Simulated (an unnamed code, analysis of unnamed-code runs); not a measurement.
**U centre (hydride ion on a halide site) in CsI: local vibrational mode, PBE**

How near does this set-up come to the measured local vibrational mode? Subject: U centre (hydride ion on a halide site) in CsI. Set-up: PBE, 54-site cell, PBE lattice, 420 eV, k: the single point 1/4 1/4 1/4, anharmonic cut along the mode. The model is a cell of 54 host atoms with 1 I taken out and 1 H put in. The frequencies come from force constants among the defect atom and its neighbours, with the masses of the isotopes named.

What was measured. Threefold local mode of H-: 283 cm⁻¹, by infrared absorption (4.2-77 K) (quoted in “Electronic Absorption and Internal and External Vibrational Data of Atomic and Molecular Ions Doped in Alkali Halide Crystals (NSRDS-NBS 52)”, 1974, S. C. Jain, A. V. R. Warrier, S. K. Agarwal, quoting earlier work (1969)). The calculation is set beside it at the end.

Method: plane-wave PAW DFT, PBE; relaxation of all atoms of a defect supercell, in the unnamed code.

Most raw output is cut from this account.

### Step 1. The starting structure

The cell holds 54 atoms: 27 Cs, 26 I and 1 H. Its edges and angles: a = 13.998 Å, b = 13.998 Å, c = 13.998 Å, α = 90.0°, β = 90.0°, γ = 90.0°. It derives from CsI (space group Pm-3m). Nearest the centre at fractional (0.500, 0.500, 0.500): H28 at 0.00 Å, Cs53 at 4.04 Å, Cs35 at 4.04 Å, Cs51 at 4.04 Å, Cs47 at 4.04 Å, Cs29 at 4.04 Å, Cs33 at 4.04 Å, Cs45 at 4.04 Å.

The host's primitive cell comes from a first run (plane-wave PAW DFT, PBE; relaxation of the host's cell and atoms): vectors of 4.666, 4.666 and 4.666 Å. That is 50.79 Å³ an atom, 6.7 % over the diffraction cell's volume. The supercell is built on it.

### Step 2. Relaxation, charge 0

Every later number rests on the structure around the defect, so the atoms are relaxed at the host's lattice first.

File relax/input.yaml:

```yaml
relax:
  f_tol: 0.01
  max_steps: 80
  escape_saddle: false
crystal:
  lattice:
    - [13.99806315, 0.0, 0.0]
    - [0.0, 13.99806315, 0.0]
    - [0.0, 0.0, 13.99806315]
  atoms:
    - { symbol: Cs, position: [0.0, 0.0, 0.0] }
    - { symbol: I, position: [0.166666667, 0.166666667, 0.166666667] }
    - { symbol: Cs, position: [0.0, 0.0, 0.333333333] }
    - { symbol: I, position: [0.166666667, 0.166666667, 0.5] }
    - { symbol: Cs, position: [0.0, 0.0, 0.666666667] }
    - { symbol: I, position: [0.166666667, 0.166666667, 0.833333333] }
    - { symbol: Cs, position: [0.0, 0.333333333, 0.0] }
    - { symbol: I, position: [0.166666667, 0.5, 0.166666667] }
[... 42 atom lines left out ...]
    - { symbol: Cs, position: [0.666666667, 0.666666667, 0.333333333] }
    - { symbol: I, position: [0.833333333, 0.833333333, 0.5] }
    - { symbol: Cs, position: [0.666666667, 0.666666667, 0.666666667] }
    - { symbol: I, position: [0.833333333, 0.833333333, 0.833333333] }
basis:
  ecutwfc: 420
  xc_grid: 2
hamiltonian:
  xc: pbe
kpoints:
  mp_grid: { grid: [1, 1, 1], shift: [0.25, 0.25, 0.25] }
scf:
  occupations: { method: fermi_dirac, width: 0.01 }
  max_iter: 120
output:
  forces: true
checkpoint:
  write: "../relax.run"
  compress: false
  write_wavefunctions: true
  write_every: 100000
```

Command:

```
> dft run input.yaml --threads 32 --pin off --max-ram 84787MiB --backend cuda --events-out ev --progress --plain --runs-dir out --max-vram 78GiB
```

Wall time 4.1 s (1 × NVIDIA GB200 with 32 threads of Arm Neoverse V2, shared host); peak memory 2 GiB.

Step by step:

| step | energy less that of the first step (eV) | largest force component (eV/Å) |
| --- | --- | --- |
| 1 | 0.0000 | 0.0631 |
| 2 | -0.0293 | 0.0390 |
| 3 | -0.0511 | 0.0064 |

The atoms that moved most (Å):

| atom | dx | dy | dz | length |
| --- | --- | --- | --- | --- |
| Cs29 | 0.066 | 0.066 | -0.066 | 0.115 |
| Cs45 | -0.066 | 0.066 | 0.066 | 0.115 |
| Cs35 | 0.066 | -0.066 | -0.066 | 0.115 |
| Cs51 | -0.066 | -0.066 | 0.066 | 0.115 |
| Cs47 | -0.066 | 0.066 | -0.066 | 0.115 |
| Cs33 | 0.066 | -0.066 | 0.066 | 0.115 |
| Cs27 | 0.066 | 0.066 | 0.066 | 0.114 |
| Cs53 | -0.066 | -0.066 | -0.066 | 0.114 |

Neighbours of H28 at the end:

| atom | distance (Å) |
| --- | --- |
| Cs29 | 3.926 |
| Cs35 | 3.926 |
| Cs51 | 3.926 |
| Cs47 | 3.926 |
| Cs45 | 3.926 |
| Cs33 | 3.926 |
| Cs27 | 3.927 |
| Cs53 | 3.927 |

This step gave:

* free energy: -348542.0577 eV

The relaxation ends 0.9 meV an atom lower, with a largest force component of 0.0064 eV/Å.

### Step 3. Local vibrational modes

A local mode lives on the defect and the atoms next to it, so only the sites listed in the input are displaced, which costs far fewer SCF runs than the whole cell would.

This step: plane-wave PAW DFT, PBE; finite-displacement force constants among the atoms nearest to a defect, the others at rest.

File modes/input.yaml:

```yaml
crystal:
  lattice:
    - [13.99806315, 0.0, 0.0]
    - [0.0, 13.99806315, 0.0]
    - [0.0, 0.0, 13.99806315]
  atoms:
    - { symbol: Cs, position: [0.0, 0.0, 0.0] }
    - { symbol: I, position: [0.167438526, 0.167438526, 0.167438526] }
[... 7 atom lines left out ...]
    - { symbol: I, position: [0.167950397, 0.500006897, 0.500006897] }
[... 16 atom lines left out ...]
    - { symbol: Cs, position: [0.338046568, 0.338046568, 0.338046568] }
    - { symbol: H, position: [0.5, 0.5, 0.5] }
    - { symbol: Cs, position: [0.338069499, 0.338069499, 0.661941942] }
[... 3 atom lines left out ...]
    - { symbol: Cs, position: [0.338069499, 0.661941942, 0.338069499] }
    - { symbol: I, position: [0.499993103, 0.832049603, 0.499993103] }
    - { symbol: Cs, position: [0.338058058, 0.661930501, 0.661930501] }
[... 9 atom lines left out ...]
    - { symbol: Cs, position: [0.661941942, 0.338069499, 0.338069499] }
    - { symbol: I, position: [0.832049603, 0.499993103, 0.499993103] }
    - { symbol: Cs, position: [0.661930501, 0.338058058, 0.661930501] }
[... 3 atom lines left out ...]
    - { symbol: Cs, position: [0.661930501, 0.661930501, 0.338058058] }
[... 1 atom line left out ...]
    - { symbol: Cs, position: [0.661953432, 0.661953432, 0.661953432] }
    - { symbol: I, position: [0.832561474, 0.832561474, 0.832561474] }
basis:
  ecutwfc: 420
  xc_grid: 2
hamiltonian:
  xc: pbe
kpoints:
  mp_grid: { grid: [1, 1, 1], shift: [0.25, 0.25, 0.25] }
scf:
  occupations: { method: fermi_dirac, width: 0.01 }
  max_iter: 120
output: {}
checkpoint:
  read: "../relax.run"
phonons:
  supercell: [1, 1, 1]
  displaced_sites: [26, 27, 28, 32, 34, 44, 46, 50, 52]
```

Run time: 6.5 s. Hardware: 1 × NVIDIA GB200 with 32 threads; peak memory 2.6 GiB.

This step gave:

```yaml
free_energy: -348542.0577 eV
```

The modes with the largest weight on the probed atoms (the light atom of a pair), for the masses of each isotope. Modes of the displaced atoms (local only where they lie over the host's phonons):

| isotopes | mode (cm⁻¹) | share of the defect atoms |
| --- | --- | --- |
| H | 185.7 | 0.924 |
| H | 185.7 | 0.924 |
| H | 185.5 | 0.924 |
| D | 136.2 | 0.865 |
| D | 136.2 | 0.865 |
| D | 136 | 0.864 |

### Step 4. Point 1 along the mode

A light atom samples the curved part of its well, so the energy is mapped along the mode and the one-dimensional Schrödinger equation solved on it.

This step: plane-wave PAW DFT, PBE; single point of a defect supercell.

File cut0/input.yaml:

```yaml
crystal:
  lattice:
    - [13.99806315, 0.0, 0.0]
    - [0.0, 13.99806315, 0.0]
    - [0.0, 0.0, 13.99806315]
  atoms:
    - { symbol: Cs, position: [0.0, 0.0, 0.0] }
    - { symbol: I, position: [0.167438526, 0.167438526, 0.167438526] }
[... 7 atom lines left out ...]
    - { symbol: I, position: [0.167950397, 0.500006897, 0.500006897] }
[... 16 atom lines left out ...]
    - { symbol: Cs, position: [0.337603946, 0.338267879, 0.338267879] }
    - { symbol: H, position: [0.571399683, 0.464300158, 0.464300158] }
    - { symbol: Cs, position: [0.338071872, 0.338735987, 0.661718578] }
[... 3 atom lines left out ...]
    - { symbol: Cs, position: [0.338071872, 0.661718578, 0.338735987] }
    - { symbol: I, position: [0.499993103, 0.832049603, 0.499993103] }
    - { symbol: Cs, position: [0.338504785, 0.66126164, 0.66126164] }
[... 9 atom lines left out ...]
    - { symbol: Cs, position: [0.662388669, 0.337400639, 0.337400639] }
    - { symbol: I, position: [0.832049603, 0.499993103, 0.499993103] }
    - { symbol: Cs, position: [0.661932873, 0.337834694, 0.662596989] }
[... 3 atom lines left out ...]
    - { symbol: Cs, position: [0.661932873, 0.662596989, 0.337834694] }
[... 1 atom line left out ...]
    - { symbol: Cs, position: [0.66151081, 0.662174743, 0.662174743] }
    - { symbol: I, position: [0.832561474, 0.832561474, 0.832561474] }
basis:
  ecutwfc: 420
  xc_grid: 2
hamiltonian:
  xc: pbe
kpoints:
  mp_grid: { grid: [1, 1, 1], shift: [0.25, 0.25, 0.25] }
scf:
  occupations: { method: fermi_dirac, width: 0.01 }
  max_iter: 120
output:
  forces: true
checkpoint:
  read: "../relax.run"
```

Wall time 2.6 s (1 × NVIDIA GB200 with 32 threads); peak memory 1.4 GiB.

Numbers from this step:

```
free energy : -348541.8779 eV
```

The other runs of this kind differ in structure, charge or spin alone:

| run | outcome | energy less the first (eV) | moment (μB) | time |
| --- | --- | --- | --- | --- |
| point 1 along the mode | converged | 0.0000 | 0.00 | 2.6 s |
| point 2 along the mode | converged | -0.1042 | 0.00 | 1.8 s |
| point 3 along the mode | converged | -0.1499 | 0.00 | 2.1 s |
| point 4 along the mode | converged | -0.1731 | 0.00 | 1.9 s |
| point 5 along the mode | converged | -0.1731 | 0.00 | 2.1 s |
| point 6 along the mode | converged | -0.1499 | 0.00 | 2.2 s |
| point 7 along the mode | converged | -0.1042 | 0.00 | 1.8 s |
| point 8 along the mode | converged | 0.0000 | 0.00 | 1.9 s |
| point 9 along the mode | converged | 0.2091 | 0.00 | 1.7 s |

### Step 5. Anharmonic fundamental

Analysis of the runs above: one-dimensional Schroedinger equation on a polynomial through PBE energies along the local mode.

It gives:

```
h          : 202.7 cm⁻¹
d          : 145.5 cm⁻¹
h harmonic : 185.6 cm⁻¹
d harmonic : 136.1 cm⁻¹
```

The energy by normal coordinate:

| normal coordinate (amu½ Å) | energy (eV) |
| --- | --- |
| -1.28 | 0.180 |
| -0.94 | 0.0756 |
| -0.64 | 0.0300 |
| -0.32 | 0.00674 |
| 0.00 | 0 |
| 0.32 | 0.00674 |
| 0.64 | 0.0300 |
| 0.94 | 0.0756 |
| 1.28 | 0.180 |
| 1.62 | 0.389 |

### Step 6. Results

- distance from the defect atom to its nearest neighbour: 3.926 Å
- threefold local mode of H-: 203 cm⁻¹
- threefold local mode of D-: 146 cm⁻¹
- time of the whole chain: 30 s on 32 threads and a graphics card

**Reading.** Threefold local mode of H-: computed 203 cm⁻¹, measured 283 cm⁻¹; 80 cm⁻¹ (28 %) below the measurement. The anharmonic cut moves the threefold local mode of H- from 186 to 203 cm⁻¹; a straight cut leaves out the coupling to the other modes. The ion's well is wide, so the mode is sensitive to the lattice constant, one possible source of the difference. Only the named neighbours move, so modes near the host's band are approximate.

[Logs are printed without paths, hosts, clocks, repeated set-up lines and the standing remarks that a program may print on its own settings, such as how far it seeks lower states.]

[Hosts, paths, dates, database ids (printed as entryN), source tags and the programs' standing remarks are cut or masked in the printed files.]

[For some hosts the program warned that the k-mesh of the response run may be too coarse for force constants and the static dielectric constant; such warnings are not shown here.]
